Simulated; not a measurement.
# MgO (Fm-3m): V_O, q = +2

Wanted: the geometry of V_O at charge +2 in MgO (Fm-3m), and the states that it brings. We take a cell of 54 host atoms with 1 O taken out.

Calculated with an electronic-structure code; plane-wave PAW DFT, r2SCAN; relaxation and single points of a defect supercell at fixed charge in a uniform background.

## Step 1: The starting structure

The cell holds 53 atoms: 27 Mg and 26 O. Its edges and angles: a = 8.925 Å, b = 8.925 Å, c = 8.925 Å, α = 60.0°, β = 60.0°, γ = 60.0°. It derives from MgO (space group Fm-3m). Nearest the centre at fractional (0.500, 0.500, 0.500): Mg46 at 2.10 Å, Mg50 at 2.10 Å, Mg34 at 2.10 Å, Mg28 at 2.10 Å, Mg44 at 2.10 Å, Mg32 at 2.10 Å, O29 at 2.98 Å, O12 at 2.98 Å. The cell carries charge +2.

Structure file:

```xyz
53
Lattice="0.0000 6.3112 6.3112 6.3112 0.0000 6.3112 6.3112 6.3112 0.0000" Properties=species:S:1:pos:R:3 pbc="T T T"
Mg    0.0000    0.0000    0.0000
O     2.1037    2.1037    2.1037
Mg    2.1037    2.1037    0.0000
O     4.2075    4.2075    2.1037
Mg    4.2075    4.2075    0.0000
O     6.3112    6.3112    2.1037
Mg    2.1037    0.0000    2.1037
O     4.2075    2.1037    4.2075
Mg    4.2075    2.1037    2.1037
O     6.3112    4.2075    4.2075
Mg    6.3112    4.2075    2.1037
O     8.4150    6.3112    4.2075
Mg    4.2075    0.0000    4.2075
O     6.3112    2.1037    6.3112
Mg    6.3112    2.1037    4.2075
O     8.4150    4.2075    6.3112
Mg    8.4150    4.2075    4.2075
O    10.5187    6.3112    6.3112
Mg    0.0000    2.1037    2.1037
O     2.1037    4.2075    4.2075
Mg    2.1037    4.2075    2.1037
O     4.2075    6.3112    4.2075
Mg    4.2075    6.3112    2.1037
O     6.3112    8.4150    4.2075
Mg    2.1037    2.1037    4.2075
O     4.2075    4.2075    6.3112
Mg    4.2075    4.2075    4.2075
Mg    6.3112    6.3112    4.2075
O     8.4150    8.4150    6.3112
Mg    4.2075    2.1037    6.3112
O     6.3112    4.2075    8.4150
Mg    6.3112    4.2075    6.3112
O     8.4150    6.3112    8.4150
Mg    8.4150    6.3112    6.3112
O    10.5187    8.4150    8.4150
Mg    0.0000    4.2075    4.2075
O     2.1037    6.3112    6.3112
Mg    2.1037    6.3112    4.2075
O     4.2075    8.4150    6.3112
Mg    4.2075    8.4150    4.2075
O     6.3112   10.5187    6.3112
Mg    2.1037    4.2075    6.3112
O     4.2075    6.3112    8.4150
Mg    4.2075    6.3112    6.3112
O     6.3112    8.4150    8.4150
Mg    6.3112    8.4150    6.3112
O     8.4150   10.5187    8.4150
Mg    4.2075    4.2075    8.4150
O     6.3112    6.3112   10.5187
Mg    6.3112    6.3112    8.4150
O     8.4150    8.4150   10.5187
Mg    8.4150    8.4150    8.4150
O    10.5187   10.5187   10.5187
```

The host's dielectric constants go in as inputs: 3.24 for the electrons alone, 10.37 with the ions, from a response run on this crystal (DFPT, PBEsol) at that run's own cell.

The cell's shortest repeat is 8.9 Å.

## Step 2: Relaxation, r2SCAN

Each atom starts 0.05 Å or so off its site in a random direction: a symmetric start keeps its symmetry, and would miss off-centre moves and Jahn–Teller distortions. Forces are taken at one point at (¼, ¼, ¼). The cell holds 2 electrons fewer than the neutral one, with a uniform background that keeps it neutral on the whole.

Contents of qp2.relax/input.yaml:

```yaml
crystal:
  lattice:
    - [0.0, 2.10374764, 2.10374764]
    - [2.10374764, 0.0, 2.10374764]
    - [2.10374764, 2.10374764, 0.0]
  atoms:
    - { symbol: Mg, position: [0.0, 0.0, 0.0] }
    - { symbol: O, position: [0.5, 0.5, 0.5] }
  supercell: [3, 3, 3]
  defects: [{ vacancy: 27 }]
total_charge: 2
basis:
  ecutwfc: 500
  xc_grid: 2
hamiltonian:
  xc: r2scan
  pseudopotentials: { kind: paw, paw: { folder: soft_1 } }
kpoints:
  mp_grid: { grid: [1, 1, 1], shift: [0.25, 0.25, 0.25] }
scf:
  occupations: { method: fixed }
  max_iter: 100
output:
  forces: true
  charged_corrections: { epsilon: 3.24, static_epsilon: 10.37 }
relax:
  f_tol: 0.02
  max_steps: 80
  random_displacement: { amplitude: 0.05, seed: 4055 }
checkpoint:
  write: "../qp2.relax.run"
  compress: false
  write_wavefunctions: true
  write_every: 100000
```

Launch:

```console
$ dft run input.yaml --threads 4 --pin off --max-ram 7536MiB --backend cpu --events-out ev --progress --plain --runs-dir out
```

Numbers of over 12 decimals in the logs are rounded to 6 here.

Output:

```text
[... repeated set-up lines and file paths are left out, and long positions are rounded to six places ...]
Engine: dft, aarch64-unknown-linux-gnu
Pseudopotentials: kind: paw
Pseudopotential: Mg, paw, valence charge 10, recommended cutoff 500 eV (meta_gga), soft_1/Mg.paw
Pseudopotential: O, paw, valence charge 6, recommended cutoff 500 eV (meta_gga), soft_1/O.paw
Functional definition: r2SCAN
  parameter k0 = 0.174
  parameter k1 = 0.065
  parameter a1 = 4.9479
  exchange = r2scan_x(k0 = k0, k1 = k1, a1 = a1)
  correlation = r2scan_c
Crystal: 53 atoms, lattice volume = 502.776 Å³
Basis set: ecut = 500 eV, 12675 PW (Γ), exchange–correlation on 144×144×144 points (8 copies of the dense FFT grid, shifted against one another)
Bands: 265, of which v1, the nominal top of the filled ones, is band 212 counted from 1 (211 counted from 0)
Symmetry: 1 space group operations
k-points: 1
Non-local potential: Mg, projectors of the file, l = 0: 3, l = 1: 2, l = 2: 1
Non-local potential: O, projectors of the file, l = 0: 2, l = 1: 2, l = 2: 1
PAW form: soft (Blöchl's): semilocal exchange-correlation on the pseudo side does not see the compensation charge
PAW frozen core: Mg, regenerated for the run's functional (the file was generated under x = pbe(κ = 0.804, μ = 0.219515), c = pbe(β = 0.066725))
PAW frozen core: O, regenerated for the run's functional (the file was generated under x = pbe(κ = 0.804, μ = 0.219515), c = pbe(β = 0.066725))
PAW one-centre angular grid: Mg, 302 points (default); XC on 224 Gauss nodes
PAW one-centre angular grid: O, 302 points (default); XC on 160 Gauss nodes
Initial density: superposition of atomic densities (chi_scale 0.1, normalization cell, long waves kept (reshape's long-wave potential 0.32 eV rms))
Initial wavefunctions: pseudopotential atomic-orbital guess
Functional: x = r2scan, c = r2scan; τ floored in thin density (d = 2e-4 eV/Å³)
SCF iter   1: F=—  HF=-66889.151276 eV  |F-HF|=—  |Δ(HF+E_count)|=         —  Δρ=8.99e-2  dr2=2.34e1  dr2_τ=1.78e0  ethr=3.10e-3  ⟨swp⟩=5.0  Hψ=755  notcnv=0  defer=51
preconditioner: auto → Resta (q_TF=auto, 2.652 Å⁻¹)  ε∞=3.0  [insulator: Δε(μ)=1.515 eV  Ē_g=16.771 eV  n_scr=168 (ndim 8)  ℏωp=23.9 eV  f_vac=0.000  ε∞_Penn≈3.0]
SCF iter   2: F=—  HF=-66893.935060 eV  |F-HF|=—  |Δ(HF+E_count)|=    4.78e0  Δρ=4.48e-2  dr2=6.69e0  dr2_τ=2.81e-1  ethr=3.10e-3  ⟨swp⟩=2.0  Hψ=473  notcnv=0  defer=49
SCF iter   3: F=—  HF=-66897.636042 eV  |F-HF|=—  |Δ(HF+E_count)|=    3.70e0  Δρ=9.08e-3  dr2=2.85e-1  dr2_τ=2.31e-2  ethr=1.58e-3  ⟨swp⟩=3.0  Hψ=409  notcnv=0  defer=51
SCF iter   4: F=—  HF=-66897.861507 eV  |F-HF|=—  |Δ(HF+E_count)|=   2.25e-1  Δρ=3.76e-3  dr2=6.37e-2  dr2_τ=6.37e-3  ethr=6.73e-5  ⟨swp⟩=2.0  Hψ=381  notcnv=0  defer=51
SCF iter   5: F=—  HF=-66897.853038 eV  |F-HF|=—  |Δ(HF+E_count)|=   8.47e-3  Δρ=9.95e-4  dr2=2.59e-3  dr2_τ=2.40e-4  ethr=1.50e-5  ⟨swp⟩=3.0  Hψ=325  notcnv=0  defer=51
SCF iter   6: F=—  HF=-66897.857333 eV  |F-HF|=—  |Δ(HF+E_count)|=   4.29e-3  Δρ=3.69e-4  dr2=5.21e-4  dr2_τ=5.85e-5  ethr=6.11e-7  ⟨swp⟩=2.0  Hψ=323  notcnv=0  defer=51
SCF iter   7: F=—  HF=-66897.857393 eV  |F-HF|=—  |Δ(HF+E_count)|=   6.07e-5  Δρ=1.23e-4  dr2=7.11e-5  dr2_τ=7.97e-6  ethr=1.23e-7  ⟨swp⟩=2.0  Hψ=322  notcnv=0  defer=51
SCF iter   8: F=-66897.857402 eV  HF=-66897.857401 eV  |F-HF|=1.17e-6  |Δ(HF+E_count)|=   7.78e-6  Δρ=3.14e-5  dr2=6.67e-6  dr2_τ=3.00e-7  ethr=2.36e-9  ⟨swp⟩=4.0  Hψ=782  notcnv=0
SCF 1 converged in 8 iterations: F = -66897.857402 eV  dr2 = 6.67e-6
  greatest PAW one-centre occupation: 1.000 electrons in one spin orbital (limit 2), on the Mg atom at site 24 (counted from 0), in its partial waves of l = 0
relax step   1: F+E_penalty+E_count = -66897.85740223 eV  Δ(F+E_penalty+E_count) = +0.000e0 eV  max|allowed force component| = 3.820e0 eV/Å  Δτ_max = 0.0000 Å  (8 SCF iters, dr2 threshold 1.00e-5 eV, accepted)
[... the SCF cycles and remarks between the steps are left out from here to the last step ...]
relax step   2: F+E_penalty+E_count = -66900.58489824 eV  Δ(F+E_penalty+E_count) = -2.727e0 eV  max|allowed force component| = 1.008e0 eV/Å  Δτ_max = 0.1951 Å  (6 SCF iters, dr2 threshold 1.00e-4 eV, accepted)
relax step   3: F+E_penalty+E_count = -66901.07768944 eV  Δ(F+E_penalty+E_count) = -4.928e-1 eV  max|allowed force component| = 9.941e-2 eV/Å  Δτ_max = 0.0634 Å  (6 SCF iters, dr2 threshold 6.35e-5 eV, accepted)
relax step   4: F+E_penalty+E_count = -66901.08123215 eV  Δ(F+E_penalty+E_count) = -3.543e-3 eV  max|allowed force component| = 6.580e-3 eV/Å  Δτ_max = 0.0060 Å  (5 SCF iters, dr2 threshold 6.18e-7 eV, accepted)
iter 1 solved again at ethr=5.98e-11 eV; its pass at ethr=3.10e-3 eV (dr2=2.53e-7 eV) is discarded
SCF iter   1: F=—  HF=-66901.081232 eV  |F-HF|=—  |Δ(HF+E_count)|=         —  Δρ=8.97e-6  dr2=2.54e-7  dr2_τ=1.70e-8  ethr=5.98e-11  ⟨swp⟩=1.0  Hψ=645  notcnv=0  defer=48
SCF iter   2: F=-66901.081232 eV  HF=-66901.081232 eV  |F-HF|=3.48e-8  |Δ(HF+E_count)|=   7.11e-8  Δρ=5.18e-6  dr2=9.31e-8  dr2_τ=5.15e-9  ethr=2.36e-11  ⟨swp⟩=2.0  Hψ=767  notcnv=0
SCF 5 converged in 2 iterations: F = -66901.081232 eV  dr2 = 9.31e-8
relax step   5: F+E_penalty+E_count = -66901.08123219 eV  Δ(F+E_penalty+E_count) = -3.639e-8 eV  max|allowed force component| = 6.633e-3 eV/Å  Δτ_max = 0.0000 Å  (2 SCF iters, accepted)
NSCF: frozen V_eff on 1 k-points
the band table was solved once a step of the walk had ended and its energy, with any forces and stress, was formed, with the checks that follow a solve (1100 applications of the Hamiltonian). They found nothing against the state; [...]
iter 1 solved again at ethr=2.19e-11 eV; its pass at ethr=3.10e-3 eV (dr2=9.30e-8 eV) is discarded
SCF iter   1: F=—  HF=-66901.081232 eV  |F-HF|=—  |Δ(HF+E_count)|=         —  Δρ=5.18e-6  dr2=9.31e-8  dr2_τ=5.15e-9  ethr=2.19e-11  ⟨swp⟩=1.0  Hψ=736  notcnv=0
SCF iter   2: F=-66901.081232 eV  HF=-66901.081232 eV  |F-HF|=1.30e-8  |Δ(HF+E_count)|=   2.86e-8  Δρ=3.13e-6  dr2=3.84e-8  dr2_τ=1.75e-9  ethr=2.19e-11  ⟨swp⟩=3.0  Hψ=579  notcnv=0
SCF 6 converged in 2 iterations: F = -66901.081232 eV  dr2 = 3.84e-8
NSCF: frozen V_eff on 1 k-points
the band table was solved once a step of the walk had ended and its energy, with any forces and stress, was formed, with the checks that follow a solve (780 applications of the Hamiltonian). They found nothing against the state; [...]
SCF converged after 2 iterations
Free energy (F): -66901.081232 eV
Harris-Foulkes:  -66901.081232 eV  (|F-HF|=1.30e-8)
Internal energy: -66901.081232 eV  (E = F + TS)
E sigma→0 (E₀):  -66901.081232 eV
Fermi energy:    7.507962 eV
--- Per-component energies (eV) ---
  E_band       = -8484.911751
  E_kinetic    = 6407.179525
  E_local      = -46523.502809  (includes V_loc(G=0)·N_el)
  E_nonlocal   = 6605.390950
  E_hartree    = 15618.576639
  E_xc         = -2574.639512
  E_vxc        = -3709.420523  (∫ρ·V_xc dr)
  E_paw        = -12502.900355  (= ΣΔE_a)
  E_vpaw       = -2739.074474  (= ΣTr[D̂ρ^β])
  E_aug_tail   = 0.006848  (compensation charges beyond the density's cutoff)
  E_vtau       = 237.357466  (kinetic-family band-sum trace: ∫τ·v_τ [+ j·A + Jᵃ·Aᵃ] dr)
  E_ewald      = -33929.654430
  E_core_change = -1.538087  (= ΣΔE_core)
  E_smearing   = -0.000000  (= −TS)
  E_closure    = 0.000000  (closes the sum)
  E_deformation_potential = 36.283725  (in the stress; not in F)
  Σ components = -66901.081232   (vs F -66901.081232, Δ=0.00e0)
--- Forces (eV/Å), atoms counted from 1 ---
  atom   1  Mg    -0.00045038    -0.00031891    -0.00042835
  atom   2  O      0.00026544    -0.00028778    -0.00026620
  [... 9 atoms left out ...]
  atom  12  O     -0.00195202     0.00039331     0.00342987
  [... 3 atoms left out ...]
  atom  16  O     -0.00332083     0.00356743     0.00034612
  [... 11 atoms left out ...]
  atom  28  Mg    -0.00088663     0.00088205     0.00577873
  atom  29  O     -0.00079371    -0.00021718     0.00032765
  [... 1 atom left out ...]
  atom  31  O     -0.00155897     0.00379913    -0.00316198
  atom  32  Mg     0.00043437     0.00515567    -0.00036890
  [... 1 atom left out ...]
  atom  34  Mg    -0.00679289     0.00038773    -0.00136941
  [... 9 atoms left out ...]
  atom  44  Mg     0.00539335    -0.00007476    -0.00035305
  [... 1 atom left out ...]
  atom  46  Mg    -0.00104164    -0.00601673    -0.00082931
  [... 3 atoms left out ...]
  atom  50  Mg    -0.00032412     0.00011248    -0.00557136
  [... 3 atoms left out ...]
  max |Σ_I F_I| component: 1.06e-2 eV/Å
--- Charged-cell corrections in eV (Makov–Payne, q = +2.000 e, ε = 10.370) ---
  F (periodic)     = -66901.081232  (uncorrected; the corrections below are reported, never added to it)
  E_corr1          = +1.008752  (monopole, q²α_M/2εL)
  F Makov-Payne    = -66900.072480  (F + E_corr1; no measured alignment; for a localised charge, not one spread in a band: unchecked)
  no potential alignment in this run, which stands beside a crystal: run the host's input off dft write-host-input, and read the two finished runs by dft place-levels (neither reads a slab, a wire or a sheet, whose cell leaves a vacuum)
--- Band table (eV) ---
  k-point 0: bands = ["-67.5146", "-67.5138", "-67.5137", "-67.5135", [... 257 left out ...] "21.0740", "21.0742", "21.1546", "21.1548"]
--- Relaxed structure (5 steps of the walk, 5 accepted, 0 SCFs on fresh bases) ---
  F+E_penalty+E_count = -66901.08123219 eV   max|allowed force component| = 6.633e-3 eV/Å
  atoms:
    - { symbol: Mg, position: [-2.5791031462738608e-6, -0.000801, 0.000329] }
    - { symbol: O, position: [0.166311, 0.165504, 0.166650] }
    [... 9 atoms left out ...]
    - { symbol: O, position: [0.173120, 0.499197, 0.827187] }
    [... 3 atoms left out ...]
    - { symbol: O, position: [0.173093, 0.826079, 0.500332] }
    [... 11 atoms left out ...]
    - { symbol: Mg, position: [0.318596, 0.317819, 0.681738] }
    - { symbol: O, position: [0.500000, 0.499230, 0.826959] }
    [... 1 atom left out ...]
    - { symbol: O, position: [0.499989, 0.826074, 0.173455] }
    - { symbol: Mg, position: [0.318607, 0.680611, 0.318924] }
    [... 1 atom left out ...]
    - { symbol: Mg, position: [0.318572, 0.680626, 0.681700] }
    [... 9 atoms left out ...]
    - { symbol: Mg, position: [0.681410, 0.317807, 0.318932] }
    [... 1 atom left out ...]
    - { symbol: Mg, position: [0.681376, 0.317794, 0.681725] }
    [... 3 atoms left out ...]
    - { symbol: Mg, position: [0.681377, 0.680605, 0.318906] }
    [... 3 atoms left out ...]
```

The job ended after 47 s (4 threads of Arm Neoverse V2, shared host; peak memory 1.4 GiB).

Step by step:

```csv
step,energy less that of the first step (eV),largest force component (eV/Å)
1,0.0000,3.8205
2,-2.7275,1.0082
3,-3.2203,0.0994
4,-3.2238,0.0066
5,-3.2238,0.0066
```

The atoms that moved most (Å, from the sites as typed, ahead of the random displacement, the mean shift of all atoms taken out):

```csv
atom,dx,dy,dz,length
Mg34,0.186,0.000,0.000,0.186
Mg50,0.000,0.000,0.186,0.186
Mg46,0.000,0.186,0.000,0.186
Mg32,0.000,-0.186,0.000,0.186
Mg44,-0.186,0.000,0.000,0.186
Mg28,0.000,0.000,-0.186,0.186
O22,0.042,0.000,0.042,0.060
O29,-0.042,-0.042,0.000,0.060
```

The largest force component ends at 0.0066 eV/Å, within the tolerance of 0.02 eV/Å. The energy fell by 3.22 eV, counted from the randomly displaced start.

The atoms nearest to the centre after the run:

```csv
atom,distance (Å)
Mg50,2.285
Mg34,2.287
Mg32,2.288
Mg46,2.292
Mg44,2.293
Mg28,2.295
O33,2.910
O31,2.912
O45,2.913
O16,2.914
O29,2.915
O43,2.916
O26,2.916
O10,2.918
O12,2.919
O39,2.921
```

(Continued in part 2 of 2.)

[Logs are printed without paths, hosts, clocks, repeated set-up lines and the standing remarks that a program may print on its own settings, such as how far it seeks lower states.]

[Hosts, paths, dates, database ids (printed as entryN), source tags and the programs' standing remarks are cut or masked in the printed files.]

[A defect's name tells the site on which it was built; relaxed atoms can leave that site.]

[For some hosts the program warned that the k-mesh of the response run may be too coarse for force constants and the static dielectric constant; such warnings are not shown here.]
